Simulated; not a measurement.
# Cs2CdCl4: convergence and level of theory in optics

How far do the settings move the optical read-outs of Cs2CdCl4?

Main program and level: unnamed code; DFT, PBE, plane-wave PAW, default files, scalar-relativistic, independent-particle optical response without local fields.

Most raw output is cut from this account.

## Step 1: The structure

Symmetry: I4/mmm, No. 139, tetragonal system. The conventional cell has a = 5.260 Å, b = 5.260 Å, c = 16.880 Å, α = 90.00°, β = 90.00°, γ = 90.00°. Nearest to Cs lie 9 Cl at 3.51 to 3.72 Å. Cd has 6 Cl at 2.52 to 2.63 Å nearest. Nearest to Cl lie 2 Cd at 2.63 Å and 4 Cs at 3.57 Å. Nearest to Cl lie 1 Cd at 2.52 Å and 5 Cs at 3.51 to 3.72 Å. Farther neighbours and most contacts between anions are not listed.

## Step 2: Spectrum

The spectrum is a sum over vertical transitions between filled and empty bands at the fixed density, so many empty bands are needed.

Contents of input.yaml:

```yaml
crystal:
  lattice:
    - [-2.63, 2.63, 8.44]
    - [2.63, -2.63, 8.44]
    - [2.63, 2.63, -8.44]
  atoms:
    - { symbol: Cs, position: [0.643, 0.643, 0.0] }
    - { symbol: Cs, position: [0.357, 0.357, 0.0] }
    - { symbol: Cd, position: [0.0, 0.0, 0.0] }
    - { symbol: Cl, position: [0.0, 0.5, 0.5] }
    - { symbol: Cl, position: [0.5, 0.0, 0.5] }
    - { symbol: Cl, position: [0.851, 0.851, 0.0] }
    - { symbol: Cl, position: [0.149, 0.149, 0.0] }
kpoints:
  mp_grid: { grid: [6, 6, 6] }
scf:
  occupations: { method: fixed }
hamiltonian:
  xc: pbe
  pseudopotentials: { kind: paw }
output:
  optics:
    e_range: [0, 25]
    de: 0.05
    sigma: 0.15
    nscf_kmesh: { grid: [8, 8, 8] }
    bands: { spectra_wanted_up_to: 22 }
```

On the command line:

```bash
> dft run input.yaml --threads 4 --pin off --max-ram 8192MiB --backend cpu --events-out ev --progress --plain --runs-dir out
```

Wall time 4.2 min (4 threads of Arm Neoverse V1, shared host); peak memory 4.6 GiB; 16 min of CPU time.

Read-outs, printed or worked out from the files:

```
electronic dielectric constant ε∞, mean over x, y and z (by symmetry where fewer were run) : 3.201
absorption onset, first axis (α over 10⁴ cm⁻¹, or the direct gap if that lies higher)      : 3.973 eV
main peak of Im epsilon, first axis                                                        : 8.352 eV
centre of weight of the strongest loss peak in the window                                  : 20.51 eV
least direct gap on the mesh                                                               : 3.973 eV
bands summed                                                                               : 141
spectra valid up to                                                                        : 29.45 eV
program's estimate of the k-sum error in Im epsilon                                        : 0.17 %
electrons in the f-sum                                                                     : 47.61
```

The Im ε has structure finer than the step of the table below, so its rows give means over 0.5 eV, whole bins alone (the curve runs from 0 to 25 eV). Peaks (eV: height): E ∥ x or y 6.30: 2.98, 8.35: 4.40, 12.25: 3.68, 13.75: 3.94; E ∥ z 6.25: 3.69, 7.75: 3.95, 12.30: 3.75, 13.20: 3.29.

The Im ε by photon energy; means over each step:

```csv
photon energy (eV),E ∥ x or y,E ∥ z
3.5,2.9e-4,7.5e-5
4.0,0.281,0.229
4.5,1.15,0.789
5.0,1.23,0.711
5.5,1.08,0.831
6.0,1.99,2.43
6.5,2.55,2.93
7.0,2.12,2.95
7.5,2.80,3.56
8.0,3.42,3.38
8.5,3.86,2.99
9.0,2.95,3.05
9.5,2.73,2.74
10.0,1.94,2.37
10.5,1.78,2.20
11.0,2.13,2.60
11.5,2.41,2.60
12.0,3.33,2.86
12.5,2.97,3.09
13.0,2.35,2.87
13.5,3.51,3.17
14.0,3.85,2.95
14.5,3.29,2.74
15.0,2.49,2.30
15.5,1.58,2.08
16.0,1.11,1.54
16.5,1.24,1.25
17.0,1.15,1.03
17.5,1.06,0.926
18.0,0.937,0.982
18.5,0.696,0.675
19.0,0.468,0.463
19.5,0.457,0.362
20.0,0.451,0.407
20.5,0.380,0.366
21.0,0.315,0.342
21.5,0.285,0.366
22.0,0.286,0.309
22.5,0.280,0.252
23.0,0.297,0.217
23.5,0.286,0.184
24.0,0.215,0.191
24.5,0.174,0.174
```

## Step 3: Line shape, Methfessel-Paxton

The broadening is typed; it stands in for lifetimes and for the finite mesh, and it sets peak heights.

Changes to input.yaml since step 2:

```diff
@@ -24,3 +24,4 @@
     de: 0.05
-    sigma: 0.15
+    sigma: 0.1
+    scheme: methfessel_paxton
     nscf_kmesh: { grid: [8, 8, 8] }
```

The job ended after 4.2 min (4 threads; peak memory 4.6 GiB).

Read-outs, printed or worked out from the files:

```
electronic dielectric constant ε∞, mean over x, y and z (by symmetry where fewer were run) : 3.200
absorption onset, first axis (α over 10⁴ cm⁻¹, or the direct gap if that lies higher)      : 3.977 eV
main peak of Im epsilon, first axis                                                        : 8.341 eV
spectra valid up to                                                                        : 29.60 eV
program's estimate of the k-sum error in Im epsilon                                        : 0.28 %
```

The Im ε, E ∥ x or y has structure finer than the step of the table below, so its rows give means over 0.5 eV, whole bins alone (the curve runs from 0 to 25 eV). Peaks (eV: height): base run 6.30: 2.98, 8.35: 4.40, 12.25: 3.68, 13.75: 3.94; line shape, Methfessel-Paxton 6.30: 3.25, 7.75: 3.57, 8.35: 4.81, 12.30: 3.89, 14.15: 4.16.

The runs together, line E ∥ x or y. Im ε, E ∥ x or y against photon energy; means over each step:

```csv
photon energy (eV),base run,"line shape, Methfessel-Paxton"
3.5,2.9e-4,-3.2e-5
4.0,0.281,0.254
4.5,1.15,1.18
5.0,1.23,1.23
5.5,1.08,1.04
6.0,1.99,1.99
6.5,2.55,2.58
7.0,2.12,2.10
7.5,2.80,2.80
8.0,3.42,3.36
8.5,3.86,3.94
9.0,2.95,2.93
9.5,2.73,2.77
10.0,1.94,1.92
10.5,1.78,1.77
11.0,2.13,2.14
11.5,2.41,2.38
12.0,3.33,3.35
12.5,2.97,3.00
13.0,2.35,2.31
13.5,3.51,3.53
14.0,3.85,3.88
14.5,3.29,3.28
15.0,2.49,2.47
15.5,1.58,1.58
16.0,1.11,1.11
16.5,1.24,1.25
17.0,1.15,1.15
17.5,1.06,1.05
18.0,0.937,0.944
18.5,0.696,0.697
19.0,0.468,0.458
19.5,0.457,0.458
20.0,0.451,0.451
20.5,0.380,0.381
21.0,0.315,0.314
21.5,0.285,0.285
22.0,0.286,0.286
22.5,0.280,0.279
23.0,0.297,0.300
23.5,0.286,0.286
24.0,0.215,0.214
24.5,0.174,0.171
```

ε∞ stays at 3.20, the least direct gap stays at 3.97 eV, the onset hardly moves (3.973 to 3.977 eV) and the main peak hardly moves (8.352 to 8.341 eV), at about the same cost.

## Step 4: Sum at the mesh points, 7×7×7

How good is the plain sum over mesh points?

Changes to input.yaml since step 3:

```diff
@@ -24,5 +24,5 @@
     de: 0.05
-    sigma: 0.1
-    scheme: methfessel_paxton
-    nscf_kmesh: { grid: [8, 8, 8] }
+    sigma: 0.15
+    nscf_kmesh: { grid: [7, 7, 7] }
+    kdotp_interpolation: "off"
     bands: { spectra_wanted_up_to: 22 }
```

Run time: 59 s. Hardware: 4 threads; peak memory 1.5 GiB; 3.9 min of CPU time.

Read-outs, printed or worked out from the files:

```
electronic dielectric constant ε∞, mean over x, y and z (by symmetry where fewer were run) : 3.201
bands summed                                                                               : 138
spectra valid up to                                                                        : 28.67 eV
electrons in the f-sum                                                                     : 47.29
```

The sum runs over mesh points 0.24 Å⁻¹ apart with no interpolation, so peaks are partly noise of the mesh and static values carry its error.

The runs together, line E ∥ x or y. Im ε, E ∥ x or y against photon energy; read off at these points:

```csv
photon energy (eV),base run,"sum at the mesh points, 7×7×7"
3.0,0,0
4.0,0.208,0.178
5.0,1.23,1.15
6.0,1.87,2.39
6.3,2.98,2.73
7.0,2.09,2.07
8.0,3.17,3.43
8.4,4.35,4.26
9.0,2.87,2.84
10.0,1.94,1.89
11.0,2.18,2.23
12.0,3.41,3.38
12.2,3.65,3.63
13.0,2.25,2.26
13.7,3.93,3.98
13.8,3.93,3.87
14.0,3.78,3.75
15.0,2.46,2.53
16.0,1.09,1.15
17.0,1.13,1.07
18.0,0.960,0.915
19.0,0.448,0.450
20.0,0.452,0.458
21.0,0.312,0.307
22.0,0.281,0.276
23.0,0.296,0.283
24.0,0.204,-
25.0,0.190,-
```

ε∞ stays at 3.20 and the least direct gap stays at 3.97 eV, in 24 % of the base run's time.

## Step 5: Spin-orbit coupling

Spin-orbit coupling splits p, d and f bands, most on heavy atoms, and doubles the states to solve for.

This step: DFT, PBE, plane-wave PAW, default files, with spin-orbit coupling, independent-particle optical response without local fields.

input.yaml, the sections that differ from step 4:

```yaml
hamiltonian:
  xc: pbe
  pseudopotentials: { kind: paw_fr }
magnetization:
  noncollinear: true
  spin_orbit: true
output:
  optics:
    e_range: [0, 15]
    de: 0.05
    sigma: 0.15
    nscf_kmesh: { grid: [8, 8, 8] }
    bands: { spectra_wanted_up_to: 15 }
# crystal, kpoints, scf: as in step 4
```

Wall time 38 min (4 threads); peak memory 5.7 GiB.

The run was cut off at the time limit after its SCF cycle had converged; no result of it is taken.

## Step 6: Cutoff, 600 eV

The plane-wave cutoff bounds the basis of the wave functions.

This step: DFT, PBE, plane-wave PAW, default files, scalar-relativistic, independent-particle optical response without local fields.

input.yaml, the sections that differ from step 5:

```yaml
hamiltonian:
  xc: pbe
  pseudopotentials: { kind: paw }
basis:
  ecutwfc: 600
output:
  optics:
    e_range: [0, 25]
    de: 0.05
    sigma: 0.15
    nscf_kmesh: { grid: [8, 8, 8] }
    bands: { spectra_wanted_up_to: 22 }
# crystal, kpoints, scf: as in step 5
# magnetization: removed
```

Elapsed: 6.7 min, on 4 threads; peak memory 4.9 GiB; 24 min of CPU time.

Numbers from this step:

* absorption onset, first axis (α over 10⁴ cm⁻¹, or the direct gap if that lies higher): 3.973 eV
* main peak of Im epsilon, first axis: 8.352 eV
* bands summed: 141
* spectra valid up to: 29.45 eV
* program's estimate of the k-sum error in Im epsilon: 0.17 %
* electrons in the f-sum: 47.62

The runs together, line E ∥ x or y. Table of Im ε, E ∥ x or y by photon energy; read off at these points:

```csv
photon energy (eV),base run,"cutoff, 600 eV"
3.0,0,0
4.0,0.208,0.207
5.0,1.23,1.23
6.0,1.87,1.87
6.3,2.98,2.98
7.0,2.09,2.09
8.0,3.17,3.17
8.4,4.35,4.35
9.0,2.87,2.87
10.0,1.94,1.94
11.0,2.18,2.18
12.0,3.41,3.41
12.2,3.65,3.65
13.0,2.25,2.25
13.8,3.93,3.93
14.0,3.78,3.78
15.0,2.46,2.46
16.0,1.09,1.09
17.0,1.13,1.13
18.0,0.960,0.960
19.0,0.448,0.447
20.0,0.452,0.452
21.0,0.312,0.312
22.0,0.281,0.281
23.0,0.296,-
24.0,0.204,-
25.0,0.190,-
```

ε∞ stays at 3.20, the least direct gap stays at 3.97 eV, the onset stays at 3.97 eV and the main peak stays at 8.35 eV, at 1.6 times the base run's time.

## Step 7: Functional revpbe

The geometry of step 2 again, with the functional changed.

This step: DFT, revPBE, plane-wave PAW, default files, scalar-relativistic, independent-particle optical response without local fields.

Changes to input.yaml since step 6:

```diff
@@ -18,6 +18,4 @@
 hamiltonian:
-  xc: pbe
+  xc: revpbe
   pseudopotentials: { kind: paw }
-basis:
-  ecutwfc: 600
 output:
```

Total energies of two functionals don't compare.

It took 4 min on 4 threads; peak memory 4.6 GiB.

This step gave:

- electronic dielectric constant ε∞, mean over x, y and z (by symmetry where fewer were run): 3.128
- absorption onset, first axis (α over 10⁴ cm⁻¹, or the direct gap if that lies higher): 4.094 eV
- main peak of Im epsilon, first axis: 8.485 eV
- centre of weight of the strongest loss peak in the window: 20.56 eV
- least direct gap on the mesh: 4.094 eV
- spectra valid up to: 29.62 eV
- program's estimate of the k-sum error in Im epsilon: 0.18 %
- electrons in the f-sum: 47.67

The Im ε, E ∥ x or y has structure finer than the step of the table below, so its rows give means over 0.5 eV, whole bins alone (the curve runs from 0 to 25 eV). Peaks (eV: height): base run 6.30: 2.98, 8.35: 4.40, 12.25: 3.68, 13.75: 3.94; functional revpbe 6.35: 2.58, 8.50: 4.34, 12.55: 3.45, 13.85: 4.09.

The runs together, line E ∥ x or y. Im ε, E ∥ x or y against photon energy; means over each step:

```csv
photon energy (eV),base run,functional revpbe
3.5,2.9e-4,6.6e-6
4.0,0.281,0.126
4.5,1.15,0.984
5.0,1.23,1.22
5.5,1.08,1.01
6.0,1.99,1.49
6.5,2.55,2.44
7.0,2.12,2.09
7.5,2.80,2.43
8.0,3.42,3.19
8.5,3.86,3.98
9.0,2.95,2.95
9.5,2.73,2.81
10.0,1.94,2.07
10.5,1.78,1.72
11.0,2.13,1.99
11.5,2.41,2.28
12.0,3.33,2.88
12.5,2.97,3.25
13.0,2.35,2.44
13.5,3.51,3.09
14.0,3.85,3.99
14.5,3.29,3.61
15.0,2.49,2.83
15.5,1.58,1.87
16.0,1.11,1.09
16.5,1.24,1.25
17.0,1.15,1.18
17.5,1.06,1.07
18.0,0.937,0.982
18.5,0.696,0.710
19.0,0.468,0.479
19.5,0.457,0.440
20.0,0.451,0.446
20.5,0.380,0.388
21.0,0.315,0.316
21.5,0.285,0.281
22.0,0.286,0.285
22.5,0.280,0.280
23.0,0.297,0.287
23.5,0.286,0.273
24.0,0.215,0.223
24.5,0.174,0.176
```

ε∞ goes from 3.20 to 3.13, the least direct gap goes from 3.97 to 4.09 eV, the onset goes from 3.97 to 4.09 eV and the main peak goes from 8.35 to 8.48 eV, at about the same cost.

## Step 8: Runs side by side

Missteps, static runs and runs along another axis are left out of this table.

Times are for 4 threads of Arm Neoverse V1, shared host. The series side by side:

```csv
no.,run,"electronic dielectric constant ε∞, mean over x, y and z (by symmetry where fewer were run)",least direct gap on the mesh (eV),time,memory (GiB)
1,spectrum,3.201,3.973,4.2 min,4.6
2,"line shape, Methfessel-Paxton",3.200,3.973,4.2 min,4.6
3,"sum at the mesh points, 7×7×7 (k not converged)",3.201,3.973,59 s,1.5
4,"cutoff, 600 eV",3.201,3.973,6.7 min,4.9
5,functional revpbe,3.128,4.094,4 min,4.6
```

## Step 9: Results

* electronic dielectric constant ε∞, mean over x, y and z (by symmetry where fewer were run) (independent particles): 3.20
* absorption onset, first axis (α over 10⁴ cm⁻¹, or the direct gap if that lies higher): 3.97 eV
* main peak of Im epsilon, first axis: 8.35 eV
* centre of weight of the strongest loss peak in the window, first axis: 20.5 eV

**Reading.** ε∞ moves most in “functional revpbe” (-2 %). It changes by under 1 % in “line shape, Methfessel-Paxton”, “cutoff, 600 eV” and “sum at the mesh points, 7×7×7”. Absorption passes 10⁴ cm⁻¹ from the direct gap on, 3.97 eV, in the ultraviolet, so the visible is passed. Across the runs of step 8 the electronic dielectric constant ε∞, mean over x, y and z (by symmetry where fewer were run) runs from 3.13 (functional revpbe) to 3.20 (spectrum), while the wall time spans a factor of 6.8. Excitons and phonon-assisted transitions are missing, and so are local fields; PBE gaps are as a rule too small, which pulls the onset down and ε∞ up. In the base run ε includes the program's bounded estimate of what the bands above those summed add. Spin-orbit coupling is left out of the base run although heavy atoms are present. Besides steps told in other documents, this task had 1 step that the program refused or didn't finish and 1 step that ran out of time; those not told in a step above aren't shown.

[Logs are printed without paths, hosts, clocks, repeated set-up lines and the standing remarks that a program may print on its own settings, such as how far it seeks lower states.]

[Hosts, paths, dates, database ids (printed as entryN), source tags and the programs' standing remarks are cut or masked in the printed files.]
